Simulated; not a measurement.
# LuMn2Ge2: parallel and opposed starts

Wanted: the moments of LuMn2Ge2 and the energy of each order that was tried.

Main program and level: unnamed code; PBEsol; plane-wave spin-polarised DFT, collinear, PAW, self-consistent single point; PAW set soft_1.

Report form: the programs' logs are mostly left out.

In doubt: couplings from runs with rigid moments are approximate, which bears on exchange couplings and what follows from them.

## (1) Starting point

Symmetry: I4/mmm, No. 139, tetragonal system. Conventional cell: a = 4.016 Å, b = 4.016 Å, c = 10.851 Å, α = 90.00°, β = 90.00°, γ = 90.00°. Lu has 8 Ge at 3.09 Å and 8 Mn at 3.38 Å nearest. Nearest to Mn lie 4 Ge at 2.50 Å and 4 Mn at 2.84 Å and 4 Lu at 3.38 Å. Nearest to Ge lie 1 Ge at 2.44 Å and 4 Mn at 2.50 Å and 4 Lu at 3.09 Å. Farther neighbours are not listed.

## (2) Order 1, typed as ferro ++

The first start has every moment pointing the same way.

Input file input.yaml:

```yaml
crystal:
  lattice:
    - [-2.00801338, 2.00801338, 5.42545768]
    - [2.00801338, -2.00801338, 5.42545768]
    - [2.00801338, 2.00801338, -5.42545768]
  atoms:
    - { symbol: Lu, position: [0.0, 0.0, 0.0] }
    - { symbol: Mn, position: [0.75, 0.25, 0.5], spin: 3.5 }
    - { symbol: Mn, position: [0.25, 0.75, 0.5], spin: 3.5 }
    - { symbol: Ge, position: [0.61238208, 0.61238208, 0.0] }
    - { symbol: Ge, position: [0.38761792, 0.38761792, 0.0] }
magnetization:
  spin_polarized: true
kpoints:
  mp_grid: { grid: [14, 14, 14] }
hamiltonian:
  xc: pbesol
  pseudopotentials: { kind: paw, paw: { folder: soft_1 }, xc_functional: pbe }
scf:
  occupations: { method: fermi_dirac, width: 0.1 }
  lower_state_search: "off"
checkpoint:
  write: ground.run
  compress: false
  write_wavefunctions: false
  write_every: 100000
```

Command:

```bash
$ dft run input.yaml --threads 4 --pin off --max-ram 8192MiB --backend cpu --events-out ev --progress --plain --runs-dir out
```

Wall time 68 s (4 threads of Arm Neoverse V1, shared host); peak memory 1.5 GiB; 4 min of CPU time.

Site moment by atom:

```csv
atom,site moment (μB)
Lu1,-0.07
Mn2,2.29
Mn3,2.29
Ge4,-0.07
Ge5,-0.07
```

The run ends ferromagnetic, with moments up to 2.29 μB.

## (3) Start 2: antiferro +−

Opposed moments come next; the k mesh has the same density, so that energies compare.

Edit input.yaml of step 2 so:

```diff
@@ -8,3 +8,3 @@
     - { symbol: Mn, position: [0.75, 0.25, 0.5], spin: 3.5 }
-    - { symbol: Mn, position: [0.25, 0.75, 0.5], spin: 3.5 }
+    - { symbol: Mn, position: [0.25, 0.75, 0.5], spin: -3.5 }
     - { symbol: Ge, position: [0.61238208, 0.61238208, 0.0] }
```

Elapsed: 1.9 min, on 4 threads; peak memory 1.6 GiB; 7.4 min of CPU time.

Site moment by atom:

```csv
atom,site moment (μB)
Lu1,0.00
Mn2,2.78
Mn3,-2.78
Ge4,0.00
Ge5,0.00
```

The run ends antiferromagnetic, with moments up to 2.78 μB, 12.2 meV an atom above the first run in free energy.

## (4) Start 3: antiferro q=(0,0,1/2) +−−+

Wavevectors q are in fractions of the reciprocal vectors of the first cell as typed.

This order needs a doubled cell of 10 atoms.

input.yaml, the sections that differ from step 3:

```yaml
crystal:
  lattice:
    - [-2.00801338, 2.00801338, 5.42545768]
    - [2.00801338, -2.00801338, 5.42545768]
    - [4.01602676, 4.01602676, -10.85091536]
  atoms:
    - { symbol: Lu, position: [0.0, 0.0, 0.0] }
    - { symbol: Lu, position: [0.0, 0.0, 0.5] }
    - { symbol: Mn, position: [0.75, 0.25, 0.25], spin: 3.5 }
    - { symbol: Mn, position: [0.75, 0.25, 0.75], spin: -3.5 }
    - { symbol: Mn, position: [0.25, 0.75, 0.25], spin: -3.5 }
    - { symbol: Mn, position: [0.25, 0.75, 0.75], spin: 3.5 }
    - { symbol: Ge, position: [0.61238208, 0.61238208, 0.0] }
    - { symbol: Ge, position: [0.61238208, 0.61238208, 0.5] }
    - { symbol: Ge, position: [0.38761792, 0.38761792, 0.0] }
    - { symbol: Ge, position: [0.38761792, 0.38761792, 0.5] }
kpoints:
  mp_grid: { grid: [14, 14, 7] }
# magnetization, hamiltonian, scf, checkpoint: as in step 3
```

Elapsed: 2.2 min, on 4 threads; peak memory 4.2 GiB; 8.6 min of CPU time.

Site moment by atom:

```csv
atom,site moment (μB)
Lu1,0.00
Lu2,0.00
Mn3,2.54
Mn4,-2.54
Mn5,-2.54
Mn6,2.54
Ge7,0.00
Ge8,0.00
Ge9,0.00
Ge10,0.00
```

The run ends antiferromagnetic, with moments up to 2.54 μB, 43.5 meV an atom above the first run in free energy.

## (5) Start 4: antiferro q=(0,1/2,0) +−+−

A self-consistent run from these starting moments shows which magnetic state they lead to.

This order needs a doubled cell of 10 atoms.

This run holds the same structure in another cell (b 6.124 → 12.247 Å, c 12.247 → 6.124 Å).

input.yaml, the sections that differ from step 4:

```yaml
crystal:
  lattice:
    - [-2.00801338, 2.00801338, 5.42545768]
    - [4.01602676, -4.01602676, 10.85091536]
    - [2.00801338, 2.00801338, -5.42545768]
  atoms:
    - { symbol: Lu, position: [0.0, 0.0, 0.0] }
    - { symbol: Lu, position: [0.0, 0.5, 0.0] }
    - { symbol: Mn, position: [0.75, 0.125, 0.5], spin: 3.5 }
    - { symbol: Mn, position: [0.75, 0.625, 0.5], spin: -3.5 }
    - { symbol: Mn, position: [0.25, 0.375, 0.5], spin: 3.5 }
    - { symbol: Mn, position: [0.25, 0.875, 0.5], spin: -3.5 }
    - { symbol: Ge, position: [0.61238208, 0.30619104, 0.0] }
    - { symbol: Ge, position: [0.61238208, 0.80619104, 0.0] }
    - { symbol: Ge, position: [0.38761792, 0.19380896, 0.0] }
    - { symbol: Ge, position: [0.38761792, 0.69380896, 0.0] }
kpoints:
  mp_grid: { grid: [14, 7, 14] }
# magnetization, hamiltonian, scf, checkpoint: as in step 4
```

Wall time 3.3 min (4 threads); peak memory 6.1 GiB; 13 min of CPU time.

The run ends antiferromagnetic, with moments up to 2.63 μB, 12.1 meV an atom above the first run in free energy.

## (6) Start 5: antiferro q=(0,0,1/2) +−+−

This order needs a doubled cell of 10 atoms.

input.yaml, the sections that differ from step 5:

```yaml
crystal:
  lattice:
    - [-2.00801338, 2.00801338, 5.42545768]
    - [2.00801338, -2.00801338, 5.42545768]
    - [4.01602676, 4.01602676, -10.85091536]
  atoms:
    - { symbol: Lu, position: [0.0, 0.0, 0.0] }
    - { symbol: Lu, position: [0.0, 0.0, 0.5] }
    - { symbol: Mn, position: [0.75, 0.25, 0.25], spin: 3.5 }
    - { symbol: Mn, position: [0.75, 0.25, 0.75], spin: -3.5 }
    - { symbol: Mn, position: [0.25, 0.75, 0.25], spin: 3.5 }
    - { symbol: Mn, position: [0.25, 0.75, 0.75], spin: -3.5 }
    - { symbol: Ge, position: [0.61238208, 0.61238208, 0.0] }
    - { symbol: Ge, position: [0.61238208, 0.61238208, 0.5] }
    - { symbol: Ge, position: [0.38761792, 0.38761792, 0.0] }
    - { symbol: Ge, position: [0.38761792, 0.38761792, 0.5] }
kpoints:
  mp_grid: { grid: [14, 14, 7] }
# magnetization, hamiltonian, scf, checkpoint: as in step 5
```

Run time: 2.7 min. Hardware: 4 threads; peak memory 4.2 GiB.

The run ends antiferromagnetic, with moments up to 2.56 μB, 33.8 meV an atom above the first run in free energy.

## (7) Energies of the orders

Lowest of the starts tried; no proof of the ground state. Ranking, by row:

```csv
typed order,final state,order kept,energy over the lowest (meV an atom),energy (meV a magnetic atom),largest moment (μB),net moment (μB a cell),atoms
ferro ++,ferromagnetic,yes,0,0,2.294,4.462,5
"antiferro q=(0,1/2,0) +-+-",antiferromagnetic,yes,12.1,30.25,2.632,0,10
antiferro +-,antiferromagnetic,yes,12.15,30.39,2.776,0,5
"antiferro q=(0,0,1/2) +-+-",antiferromagnetic,yes,33.82,84.55,2.563,0,10
"antiferro q=(0,0,1/2) +--+",antiferromagnetic,yes,43.53,108.8,2.537,0,10
```

## (8) Against a Heisenberg model

Couplings from a run on the lowest state (rigid moments), the nearest shells, then any above a tenth of the largest J:

```csv
pair,distance (Å),mean J (meV),range within the shell (meV)
Mn–Mn,2.84,-7.38,0
Mn–Mn,4.02,8.44,0
Mn–Mn,5.43,1.24,0
Mn–Mn,5.68,0.721,0
Mn–Mn,6.12,1.84,0
Mn–Mn,6.35,0.689,0
Mn–Mn,6.75,-2.62,6.4
Mn–Mn,7.85,-0.131,0
Mn–Mn,8.52,1.41,0
```

With E = −Σ J e·e over ordered pairs, summed pair by pair out to 11.59 Å, the orders cost (meV a magnetic atom):

```csv
typed order,self-consistent,from the couplings
ferro ++,0.0,0.0
"antiferro q=(0,1/2,0) +-+-",30.3,37.0
antiferro +-,30.4,-77.4
"antiferro q=(0,0,1/2) +-+-",84.5,18.4
"antiferro q=(0,0,1/2) +--+",108.8,60.8
```

## (9) What came out

| Item | Value |
| --- | --- |
| lowest state found | ferromagnetic (typed ferro ++) |
| largest site moment in that state | 2.29 μB |
| net moment a cell in that state | 4.46 μB |
| next state | antiferromagnetic, 30.3 meV a magnetic atom higher |

Of the runs that finished, the ferromagnetic state from the start «ferro ++» lies lowest, with moments up to 2.29 μB, 30 meV a magnetic atom below the next, an antiferromagnetic state. A coupling run on the lowest state with moments reads a negative rotation (-152 meV a cell at q = (0.00, 0.00, 0.00) of its cell, a point of a coarse mesh), so another order, collinear or not, may lie lower; for orders in the ranking the self-consistent energies outweigh this reading. The couplings rank the orders otherwise than the self-consistent runs; why was not tested.

Caveats: Only free energies at a smearing of 0.1 eV are compared; with states at the Fermi level the differences shift at zero width. Only 5 distinct end states were reached, which is no proof of the ground state: further patterns and wavevectors are not in the ranking. The cell is a computed entry of a database, at its computed volume; whether it is the phase that this substance takes at low temperature was not checked, so the results belong to this structure alone. The program's own search for lower states was off in the run that this rests on.

[Logs and program files are shortened in this print: banners, set-up blocks, solver, clock and traceback lines can be left out without a mark of their own.]

[Logs are printed without paths, hosts, clocks, repeated set-up lines and the standing remarks that a program may print on its own settings, such as how far it seeks lower states.]

[Hosts, paths, dates, database ids (printed as entryN), source tags and the programs' standing remarks are cut or masked in the printed files.]

[Where a cell is said to come from a database of computed structures, the database is the Materials Project.]
